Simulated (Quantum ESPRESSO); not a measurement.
## CrPbO3: magnetism against volume

Wanted: the trend of the moments of CrPbO3 with volume.

Main program and level: Quantum ESPRESSO 7.5; PBE with U = 3.5 eV on Cr d (ortho-atomic projectors); plane waves with GBRV 1.5 PBE potentials, no spin-orbit coupling.

This is a report of a sequence of runs, with most program output left out.

## (1) Set-up

Symmetry: Pm-3m, No. 221, cubic system. Conventional cell: a = 4.011 Å, b = 4.011 Å, c = 4.011 Å, α = 90.00°, β = 90.00°, γ = 90.00°. Nearest to Cr lie 6 O at 2.01 Å. Nearest to Pb lie 12 O at 2.84 Å. O has 2 Cr at 2.01 Å nearest. Farther neighbours and most contacts between anions are not listed.

The cell comes from Materials Project 2023-11-01, a database of computed structures, and need not be the stable phase.

## (2) Volume 0.92, ferro +

All lengths scale alike; the factor is that of the volume. Atoms keep their fractional places. Seeded atoms are those given a starting moment.

File pw.in:

```
&CONTROL
  calculation = 'scf'
  prefix = 'pwscf'
  outdir = './tmp'
  pseudo_dir = './pseudo'
  disk_io = 'nowf'
  tprnfor = .true.
  tstress = .true.
/
&SYSTEM
  ibrav = 0
  nat = 5
  ntyp = 3
  ecutwfc = 40
  ecutrho = 280
  nbnd = 34
  occupations = 'smearing'
  smearing = 'fd'
  degauss = 0.00367493
  nspin = 2
  starting_magnetization(1) = 0.2143
  starting_magnetization(2) = 0
  starting_magnetization(3) = 0
/
&ELECTRONS
  conv_thr = 1d-08
  electron_maxstep = 150
  mixing_beta = 0.3
/
ATOMIC_SPECIES
Cr     51.9961 cr_pbe_v1.5.uspp.F.UPF
Pb    207.2000 pb_pbe_v1.uspp.F.UPF
O      15.9990 o_pbe_v1.2.uspp.F.UPF
CELL_PARAMETERS bohr
   7.3722908307    0.0000000000    0.0000000000
   0.0000000000    7.3722908307    0.0000000000
   0.0000000000    0.0000000000    7.3722908307
ATOMIC_POSITIONS crystal
Cr      0.0000000000    0.0000000000    0.0000000000
Pb      0.5000000000    0.5000000000    0.5000000000
O       0.0000000000    0.0000000000    0.5000000000
O       0.0000000000    0.5000000000    0.0000000000
O       0.5000000000    0.0000000000    0.0000000000
K_POINTS automatic
6 6 6 0 0 0
HUBBARD {ortho-atomic}
U Cr-3d 3.5000
```

On the command line:

```
$ OMP_NUM_THREADS=1 mpirun -n 2 pw.x -nk 2 -in pw.in > pw.out
```

The job ended after 20 s (2 MPI ranks of Intel Xeon 6975P-C (Granite Rapids), shared host; peak memory 0.34 GiB).

Spin moment in the atom's sphere by atom:

```tsv
atom	spin moment in the atom's sphere (μB)
Cr1	2.14
Pb2	-0.05
O3	-0.16
O4	-0.16
O5	-0.16
```

This step gave:

```
smearing term TS       : 0.01959 eV
pressure               : 0.5996 GPa
magnetization          : 2.014 μB
absolute magnetization : 3.156 μB
final state            : ferromagnetic
```

## (3) Volume 0.92, antiferro q=(0,0,1/2) +-

The wavevector q is in fractions of the reciprocal vectors of the crystal's primitive cell, as the cells of these inputs are built from it; moments change sign between cells as cos(2π q·R).

File pw.in:

```
&CONTROL
  calculation = 'scf'
  prefix = 'pwscf'
  outdir = './tmp'
  pseudo_dir = './pseudo'
  disk_io = 'nowf'
  tprnfor = .true.
  tstress = .true.
/
&SYSTEM
  ibrav = 0
  nat = 10
  ntyp = 4
  ecutwfc = 40
  ecutrho = 280
  nbnd = 60
  occupations = 'smearing'
  smearing = 'fd'
  degauss = 0.00367493
  nspin = 2
  starting_magnetization(1) = 0.2143
  starting_magnetization(2) = -0.2143
  starting_magnetization(3) = 0
  starting_magnetization(4) = 0
/
&ELECTRONS
  conv_thr = 2d-08
  electron_maxstep = 150
  mixing_beta = 0.3
/
ATOMIC_SPECIES
Cr1    51.9961 cr_pbe_v1.5.uspp.F.UPF
Cr2    51.9961 cr_pbe_v1.5.uspp.F.UPF
Pb    207.2000 pb_pbe_v1.uspp.F.UPF
O      15.9990 o_pbe_v1.2.uspp.F.UPF
CELL_PARAMETERS bohr
   7.3722908307    0.0000000000    0.0000000000
   0.0000000000    7.3722908307    0.0000000000
   0.0000000000    0.0000000000   14.7445816613
ATOMIC_POSITIONS crystal
Cr1     0.0000000000    0.0000000000    0.0000000000
Cr2     0.0000000000    0.0000000000    0.5000000000
Pb      0.5000000000    0.5000000000    0.2500000000
Pb      0.5000000000    0.5000000000    0.7500000000
O       0.0000000000    0.0000000000    0.2500000000
O       0.0000000000    0.0000000000    0.7500000000
O       0.0000000000    0.5000000000    0.0000000000
O       0.0000000000    0.5000000000    0.5000000000
O       0.5000000000    0.0000000000    0.0000000000
O       0.5000000000    0.0000000000    0.5000000000
K_POINTS automatic
6 6 3 0 0 0
HUBBARD {ortho-atomic}
U Cr1-3d 3.5000
U Cr2-3d 3.5000
```

It took 1.8 min on 2 MPI ranks; peak memory 0.56 GiB.

Spin moment in the atom's sphere by atom:

```tsv
atom	spin moment in the atom's sphere (μB)
Cr1	2.11
Cr2	-2.11
Pb3	0.00
Pb4	0.00
O5	0.00
O6	0.00
O7	-0.12
O8	0.12
O9	-0.12
O10	0.12
```

Read from the output:

```
smearing term TS       : 0.04938 eV
pressure               : 0.028 GPa
magnetization          : 0 μB
absolute magnetization : 5.802 μB
final state            : antiferromagnetic
```

## (4) Volume 0.92, no spin polarisation

File pw.in:

```
&CONTROL
  calculation = 'scf'
  prefix = 'pwscf'
  outdir = './tmp'
  pseudo_dir = './pseudo'
  disk_io = 'nowf'
  tprnfor = .true.
  tstress = .true.
/
&SYSTEM
  ibrav = 0
  nat = 5
  ntyp = 3
  ecutwfc = 40
  ecutrho = 280
  nbnd = 32
  occupations = 'smearing'
  smearing = 'fd'
  degauss = 0.00367493
/
&ELECTRONS
  conv_thr = 1d-08
  electron_maxstep = 150
  mixing_beta = 0.3
/
ATOMIC_SPECIES
Cr     51.9961 cr_pbe_v1.5.uspp.F.UPF
Pb    207.2000 pb_pbe_v1.uspp.F.UPF
O      15.9990 o_pbe_v1.2.uspp.F.UPF
CELL_PARAMETERS bohr
   7.3722908307    0.0000000000    0.0000000000
   0.0000000000    7.3722908307    0.0000000000
   0.0000000000    0.0000000000    7.3722908307
ATOMIC_POSITIONS crystal
Cr      0.0000000000    0.0000000000    0.0000000000
Pb      0.5000000000    0.5000000000    0.5000000000
O       0.0000000000    0.0000000000    0.5000000000
O       0.0000000000    0.5000000000    0.0000000000
O       0.5000000000    0.0000000000    0.0000000000
K_POINTS automatic
6 6 6 0 0 0
HUBBARD {ortho-atomic}
U Cr-3d 3.5000
```

It took 11 s on 2 MPI ranks; peak memory 0.31 GiB; 22 s of CPU time.

Read from the output:

```
smearing term TS : 0.04935 eV
pressure         : -5.438 GPa
final state      : non-magnetic (no spin polarisation)
```

## (5) Volume 1.08, ferro +

pw.in, as its differences from that of step 4:

```diff
@@ -15,3 +15,3 @@
   ecutrho = 280
-  nbnd = 32
+  nbnd = 34
   occupations = 'smearing'
@@ -19,2 +19,6 @@
   degauss = 0.00367493
+  nspin = 2
+  starting_magnetization(1) = 0.2143
+  starting_magnetization(2) = 0
+  starting_magnetization(3) = 0
 /
@@ -30,5 +34,5 @@
 CELL_PARAMETERS bohr
-   7.3722908307    0.0000000000    0.0000000000
-   0.0000000000    7.3722908307    0.0000000000
-   0.0000000000    0.0000000000    7.3722908307
+   7.7770418408    0.0000000000    0.0000000000
+   0.0000000000    7.7770418408    0.0000000000
+   0.0000000000    0.0000000000    7.7770418408
 ATOMIC_POSITIONS crystal
```

It took 24 s on 2 MPI ranks; peak memory 0.29 GiB.

This step gave:

```
smearing term TS       : 0.03195 eV
pressure               : -16.08 GPa
magnetization          : 2 μB
absolute magnetization : 3.716 μB
final state            : ferromagnetic
largest moment         : 2.407 μB
```

## (6) A faulty input

As a test, an input with a fault in it is run.

pw.in, as its differences from that of step 5:

```diff
@@ -20,2 +20,3 @@
   nspin = 2
+  lspinorb = .true.
   starting_magnetization(1) = 0.2143
@@ -26,3 +27,3 @@
   conv_thr = 1d-08
-  electron_maxstep = 150
+  electron_maxstep = 75
   mixing_beta = 0.3
@@ -33,6 +34,6 @@
 O      15.9990 o_pbe_v1.2.uspp.F.UPF
-CELL_PARAMETERS bohr
-   7.7770418408    0.0000000000    0.0000000000
-   0.0000000000    7.7770418408    0.0000000000
-   0.0000000000    0.0000000000    7.7770418408
+CELL_PARAMETERS angstrom
+   4.0112000000    0.0000000000    0.0000000000
+   0.0000000000    4.0112000000    0.0000000000
+   0.0000000000    0.0000000000    4.0112000000
 ATOMIC_POSITIONS crystal
```

Wall time 0.79 s (2 MPI ranks); peak memory 0.05 GiB.

The program refused the input before any cycle.

The program's message: “setup (1): spin orbit requires a non collinear calculation”

The fault put into the input: spin-orbit coupling without noncolin.

## (7) The series

The runs not shown differ from these in the moved quantity alone.

States, by row:

```tsv
volume	ferro +	antiferro q=(0,0,1/2) +-	no spin polarisation
0.92	ferromagnetic	antiferromagnetic	non-magnetic
0.96	ferromagnetic	antiferromagnetic	non-magnetic
1	ferromagnetic	antiferromagnetic	non-magnetic
1.04	ferromagnetic	antiferromagnetic	non-magnetic
1.08	ferromagnetic	antiferromagnetic	non-magnetic
```

The largest site moment by volume:

```tsv
volume (factor)	ferro + (μB)	antiferro q=(0,0,1/2) +- (μB)
0.9200	2.14	2.11
0.9600	2.20	2.18
1.0000	2.27	2.25
1.0400	2.34	2.32
1.0800	2.41	2.39
```

Energy less that of the parallel start against volume; values in meV a seeded atom:

```tsv
volume (factor)	antiferro q=(0,0,1/2) +-	no spin polarisation
0.9200	65.6	1781
0.9600	75.4	1879
1.0000	84.6	1979
1.0400	90.6	2081
1.0800	92.8	2185
```

The energy over the lowest by volume; values in meV an atom:

```tsv
volume (factor)	ferro +	antiferro q=(0,0,1/2) +-	no spin polarisation
0.9200	0	13.1	356
0.9600	7.91	23.0	384
1.0000	32.8	49.7	428
1.0400	70.5	88.6	487
1.0800	118	137	555
```

## (8) Results

| Quantity | Value |
| --- | --- |
| moment, parallel start | 2.14 to 2.41 μB |
| states met from these starts | antiferromagnetic and ferromagnetic |

In words: The moment of the parallel start goes from 2.14 μB at 0.92 to 2.41 μB at 1.08. The net moment of the cell goes from 2.01 to 2 μB. The radius of the spheres follows the nearest distance, so part of the change of the site moments is the spheres'. The largest moment of the start antiferro q=(0,0,1/2) +- lies between 2.11 and 2.39 μB. The start antiferro q=(0,0,1/2) +- lies over the parallel one at every finished point, by 65.6 to 92.8 meV a seeded atom. The smearing term is large for its width, so states at the Fermi level are partly filled: at this level the cell is a metal or has a gap of a few widths at most.

[Logs and program files are shortened in this print: banners, set-up blocks, solver, clock and traceback lines can be left out without a mark of their own.]

[Logs are printed without paths, hosts, clocks, repeated set-up lines and the standing remarks that a program may print on its own settings, such as how far it seeks lower states.]

[Hosts, paths, dates, database ids (printed as entryN), source tags and the programs' standing remarks are cut or masked in the printed files.]

[Where a cell is said to come from a database of computed structures, the database is the Materials Project.]
